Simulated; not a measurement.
# V_Li (site 2) (+1) in a 72-atom cell of Li3As (P6_3/mmc), part 2 of 2

How does the lattice of Li3As (P6_3/mmc) respond to V_Li (site 2) at charge +1, and which states lie at the filling edge? The model is a cell of 72 host atoms with 1 Li taken out.

Plane-wave PAW DFT, PBEsol; relaxation and single points of a defect supercell at fixed charge in a uniform background.

So far: The structure; Geometry, PBEsol.

### Step 3. Levels and charges at this geometry

Level of this step: plane-wave PAW DFT, PBEsol; single point of a charged defect supercell on the structure relaxed with PBEsol.

Defect states can disperse in a cell of this size, so the energy is taken again at a 2×2×2 shifted mesh, on the relaxed structure. This run also reports how far each state near the gap is spread.

The sampling is now a 2×2×2 shifted mesh.

Contents of qp1.point/input.yaml:

```yaml
crystal:
  checkpoint: "../qp1.relax_smeared.run"
  host: checkpoint
total_charge: 1
basis:
  ecutwfc: 420
  xc_grid: 2
hamiltonian:
  xc: pbesol
kpoints:
  mp_grid: { grid: [2, 2, 2], shift: [0.5, 0.5, 0.5] }
scf:
  occupations: { method: fermi_dirac, width: 0.01 }
  max_iter: 100
output:
  forces: true
  eigenvalues: true
  charged_corrections:
    epsilon: [7.53, 7.53, 7.64]
    static_epsilon: [12.05, 12.05, 12.19]
    defect_position: [0.666667, 0.666667, 0.75]
  eigenstates: { localisation: true }
  populations: true
  band_densities: [{ bands: [v1, v1] }, { bands: [c1, c1] }]
  write_density: true
  write_potential: true
  volumetric_format: npy
checkpoint:
  read: "../qp1.relax_smeared.run"
  write: "../qp1.point.run"
  compress: false
  write_wavefunctions: false
  write_every: 100000
```

Launch:

```sh
$ dft run input.yaml --threads 4 --pin off --max-ram 6594MiB --backend cpu --events-out ev --progress --plain --runs-dir out
```

Numbers of over 12 decimals in the logs are rounded to 6 here.

What it wrote:

```text
[...]
crystal.checkpoint: the structure is that of <dir>, a `relax` run, at its step 4: its result, under pbesol at a charge of 1 e; 71 atoms read, 0 with a starting moment; crystal.structure_sha256 for this input is
[...]
Crystal: 71 atoms, lattice volume = 1128.987 Å³
Basis set: ecut = 420 eV, 22093 PW (Γ), exchange–correlation on 180×180×108 points (8 copies of the dense FFT grid, shifted against one another)
Bands: 285, of which v1, the nominal top of the filled ones, is band 214 counted from 1 (213 counted from 0)
Symmetry: 1 space group operations
[...]
k-points: 4 of 8 (time reversal used)
[...]
Stability of the state it starts from, as read at its close in the unpolarized treatment: not read negative (Ritz values of 1 − χ₀K, real part plus size of imaginary part, from 1.0 to 1.2, by its mixing steps under no symmetry)
[...]
iter 1 solved again at ethr=5.16e-5 eV; its pass at ethr=3.10e-3 eV (dr2=2.21e-1 eV) is discarded
[...]
SCF iter   8: F=-97447.024825 eV  HF=-97447.024825 eV  |F-HF|=8.70e-9  |Δ(HF+E_count)|=   1.45e-8  Δρ=5.26e-7  dr2=4.07e-9  ethr=2.34e-11  ⟨swp⟩=15.5  Hψ=8214  notcnv=0
SCF 1 converged in 8 iterations: F = -97447.024825 eV  dr2 = 4.07e-9
[...]
SCF converged after 8 iterations
Free energy (F): -97447.024825 eV
[...]
Internal energy: -97447.013569 eV  (E = F + TS)
E sigma→0 (E₀):  -97447.019197 eV
Entropy (-TS):   -0.011256 eV (-0.159 meV/atom)
Fermi energy:    4.059265 eV
[...]
--- Forces (eV/Å), atoms counted from 1 ---
  atom   1  Li     0.02459047    -0.02622096    -0.00226941
  atom   2  Li    -0.01895531     0.00833787    -0.00086179
  [... 32 atoms left out ...]
  atom  35  Li    -0.03916237    -0.01650790    -0.02512359
  [... 2 atoms left out ...]
  atom  38  Li    -0.03452174    -0.01555146     0.02683148
  [... 1 atom left out ...]
  atom  40  As     0.03454768     0.08535296    -0.00004310
  [... 3 atoms left out ...]
  atom  44  Li     0.00372865    -0.00303897     0.00668078
  [... 3 atoms left out ...]
  atom  48  As     0.07775476    -0.04355196     0.00081744
  [... 10 atoms left out ...]
  atom  59  Li     0.03309835    -0.01883475    -0.02675401
  [... 2 atoms left out ...]
  atom  62  Li     0.03803075    -0.02069416     0.02674942
  [... 3 atoms left out ...]
  atom  66  Li    -0.00514698     0.04025231    -0.02632501
  [... 2 atoms left out ...]
  atom  69  Li    -0.00504612     0.04094338     0.02661336
  [... 1 atom left out ...]
  atom  71  As    -0.05554853    -0.07320822    -0.00151535
  max |Σ_I F_I| component: 2.70e-6 eV/Å
[...]
F Makov-Payne    = n/a  (the rows are of the electrons' constant alone; dft place-levels tells what screens the charge)
[...]
--- Band table (eV) ---
[...]
[... further k-points left out ...]
--- Löwdin populations: 71 sites ---
  site symbol       q [e]
     0     Li      2.4008
     1     Li      2.4021
  [... 32 atoms left out ...]
    34     Li      2.3958
  [... 2 atoms left out ...]
    37     Li      2.3958
  [... 1 atom left out ...]
    39     As     16.4297
  [... 3 atoms left out ...]
    43     Li      2.4047
  [... 3 atoms left out ...]
    47     As     16.4307
  [... 10 atoms left out ...]
    58     Li      2.3958
  [... 2 atoms left out ...]
    61     Li      2.3956
  [... 3 atoms left out ...]
    65     Li      2.3958
  [... 2 atoms left out ...]
    68     Li      2.3958
  [... 1 atom left out ...]
    70     As     16.4298
  spilling = 0.009942 (of n_electrons = 428.000000)
--- Band densities, each state counted as filled ---
  window                                       electrons  max residual (eV)  cut levels
  bands: [v1, v1]                               2.000000             3.3e-9           0
  bands: [c1, c1]                               2.000000             8.9e-5           0
```

Run time: 93 s. Hardware: 4 threads of Arm Neoverse V2, shared host; peak memory 5.2 GiB; 5.9 min of CPU time.

Under PBEsol at a 2×2×2 shifted mesh the largest force component on this structure is 0.10 eV/Å.

From eigenstates.tsv, first k-point; energies on the run's zero. The participation number counts the atoms that a state is spread over, of 71; bands count from 0.

| spin | band | energy (eV) | occupation | participation | largest share on | share |
| --- | --- | --- | --- | --- | --- | --- |
| both | 209 | 3.445 | 2.00 | 33.6 | As40 | 0.08 |
| both | 210 | 3.548 | 2.00 | 41.6 | As40 | 0.06 |
| both | 211 | 3.728 | 2.00 | 37.2 | As8 | 0.05 |
| both | 212 | 3.771 | 2.00 | 36.2 | As64 | 0.06 |
| both | 213 | 3.869 | 2.00 | 33.3 | As48 | 0.07 |
| both | 214 | 4.070 | 0.50 | 32.7 | As48 | 0.08 |
| both | 215 | 5.903 | 0.00 | 63.8 | Li34 | 0.03 |
| both | 216 | 6.031 | 0.00 | 51.6 | Li9 | 0.04 |
| both | 217 | 6.051 | 0.00 | 53.9 | Li25 | 0.04 |
| both | 218 | 6.130 | 0.00 | 41.8 | Li1 | 0.05 |
| both | 219 | 6.482 | 0.00 | 52.9 | Li17 | 0.04 |

Löwdin populations of the atoms near the centre, and their excess over far atoms of the same element, which can also hold differences between inequivalent host sites (the log counts sites from 0):

| atom | distance from the centre (Å) | electrons | excess |
| --- | --- | --- | --- |
| As48 | 2.53 | 16.431 | -0.044 |
| As71 | 2.53 | 16.430 | -0.045 |
| As40 | 2.54 | 16.430 | -0.045 |
| Li62 | 2.57 | 2.396 | -0.006 |
| Li35 | 2.57 | 2.396 | -0.006 |
| Li69 | 2.58 | 2.396 | -0.006 |
| Li66 | 2.58 | 2.396 | -0.006 |
| Li59 | 2.59 | 2.396 | -0.006 |

Electrostatic potential energy in the ab plane at fractional z = 0.750, through the centre, with atoms of Li and As within 0.45 Å of it. With pseudopotentials it is smooth inside the atoms' cores, unlike the true potential.

Ten even steps from '0' (-20 eV) to '9' (14 eV), each cell a mean:
```
1477777776400367777777510157787877620
6777777777656777777777655677777777655
7777777776667777777777667777777777667
7777777533247777777643236777777753325
7777764488437777774479536777776359834
7777743996367777753797357888873499536
4457632434665356742334688888863243466
0057766677620036776677888888876667740
1477777777400267777788888888877777620
6777777777656777777788888887777777655
7777777776677877777777777777777777667
7777777533347777777643346777777753335
7777764488347777775378526777776358735
7777744996367777753898357777763599536
4356632434664346742443565335763343466
0047765567510036765567630015776567741
1477777777400367777777510257777777620
6777777777656777777777666777777777665
7777777776667777777777667777777777667
7777777533247777777643236777777743335
7777774488437777775379526777776369735
7777743996367777753798357777763598446
4357632434664346752343565346763343566
0057765567620036766567640015776667740
```
Columns run along a (13.0 Å; values clipped at the 3rd and 97th percentile), rows up along b (13.0 Å). Atoms in or near the plane, at fractional coordinates: Li at (0.00, 0.00), As at (0.22, 0.11), Li at (0.00, 0.33), As at (0.22, 0.44), Li at (0.00, 0.66), As at (0.22, 0.78), Li at (0.33, 0.00), As at (0.56, 0.11), Li at (0.33, 0.34), As at (0.55, 0.44), Li at (0.33, 0.66), As at (0.55, 0.78), Li at (0.67, 0.00), As at (0.89, 0.11) and more.

Valence density in the ab plane at fractional z = 0.750, through the centre, with atoms of Li and As within 0.45 Å of it. It is the smooth field of the valence electrons, not physical close to the nuclei.

Values in e/Å³, 13 rows by 16 columns, each cell a mean:
```
 1  0  0  0  0  1  0  0  0  0  1  0  0  0  0  1
 0  0  0  0  0  0  0  0  0  0  0  0  0  0  0  0
 0  0  1 11  4  0  0  0  7  9  0  0  0  2 13  2
 1  0  1  5  1  1  0  0  4  1  0  0  0  2  3  0
 2  0  0  0  0  3  0  0  0  0  0  0  0  0  0  2
 0  0  0  0  0  0  0  0  0  0  0  0  0  0  0  0
 0  0  0  5  3  0  0  0  2  5  0  0  0  1  6  1
 0  0  1 12  2  0  0  0  9  6  0  0  0  4 11  1
 3  0  0  0  0  4  0  0  0  0  3  1  0  0  0  2
 0  0  0  0  0  0  0  0  0  0  0  0  0  0  0  0
 0  0  0  1  1  0  0  0  0  2  0  0  0  0  2  1
 0  0  1 14  4  0  0  0  9  9  0  0  0  4 15  1
 2  0  1  1  0  3  0  0  1  0  2  1  0  1  1  1
```
Columns run along a (13.0 Å), rows up along b (13.0 Å). Atoms in or near the plane, at fractional coordinates: Li at (0.00, 0.00), As at (0.22, 0.11), Li at (0.00, 0.33), As at (0.22, 0.44), Li at (0.00, 0.66), As at (0.22, 0.78), Li at (0.33, 0.00), As at (0.56, 0.11), Li at (0.33, 0.34), As at (0.55, 0.44), Li at (0.33, 0.66), As at (0.55, 0.78), Li at (0.67, 0.00), As at (0.89, 0.11) and more.

From the caveats of place-levels on the PBEsol run of this state at a 2×2×2 shifted mesh, each cut to its opening words:

- charge +1: how wide its charge is, is not read beside other atoms or cores, and a band state would take no correction
- charge +1: a band-filling correction moves a carrier to the host's band edge, which changes its energy by -0.291 eV
- charge +1: its alignment with the host at atomic sites is doubtful: the mean over the far sites moves by +0.0794 eV from their farther parts to their nearer, more than [...]

### Step 4. Outcome

```yaml
charge: +1
total_moment: none, the run has no spin polarisation
energy_gained_in_the_first_finished_relaxation_of_this_state_as_set_up: 0.31 eV, from the randomly displaced start
largest_displacement_from_the_ideal_sites: 0.26 Å
atoms_nearest_to_the_centre: As 2.53, As 2.53, As 2.54, Li 2.57, Li 2.57, Li 2.58, Li 2.58, Li 2.59, Li 2.59 Å
states_at_the_filling_edge: filled in part
```

**Reading.** At charge +1 the cell relaxes by 0.31 eV from its start (a figure that depends in part on that start) in its first finished relaxation; after the last one (PBEsol) atoms stand up to 0.26 Å from the ideal sites. place-levels (PBEsol) holds charge +1 at 0 μB (lowest) and 2 μB (0.14 eV over the lowest), and puts (+1/0) at 0.00 eV (with band filling) above the valence top, with a gap of 0.55 eV. The energy fell by 0.311 eV from the randomly displaced start; against the sites as typed, Li35 ends farthest off, by 0.26 Å, once the mean shift is taken out. Under PBEsol at a 2×2×2 shifted mesh, some levels at the filling edge are filled in part, under a smearing of 0.01 eV. Under PBEsol at a 2×2×2 shifted mesh, the place-levels run that reads this state adds a band-filling term of -0.29 eV, which it does where it finds carriers beyond a band edge of the host. Fixed occupations did not converge here, and a width of 0.01 eV did. Limits: the images are only 7.7 Å apart; PBEsol makes the gap too small and tends to spread out bound carriers.

[Logs are printed without paths, hosts, clocks, repeated set-up lines and the standing remarks that a program may print on its own settings, such as how far it seeks lower states.]

[Hosts, paths, dates, database ids (printed as entryN), source tags and the programs' standing remarks are cut or masked in the printed files.]

[A defect's name tells the site on which it was built; relaxed atoms can leave that site.]

[For some hosts the program warned that the k-mesh of the response run may be too coarse for force constants and the static dielectric constant; such warnings are not shown here.]
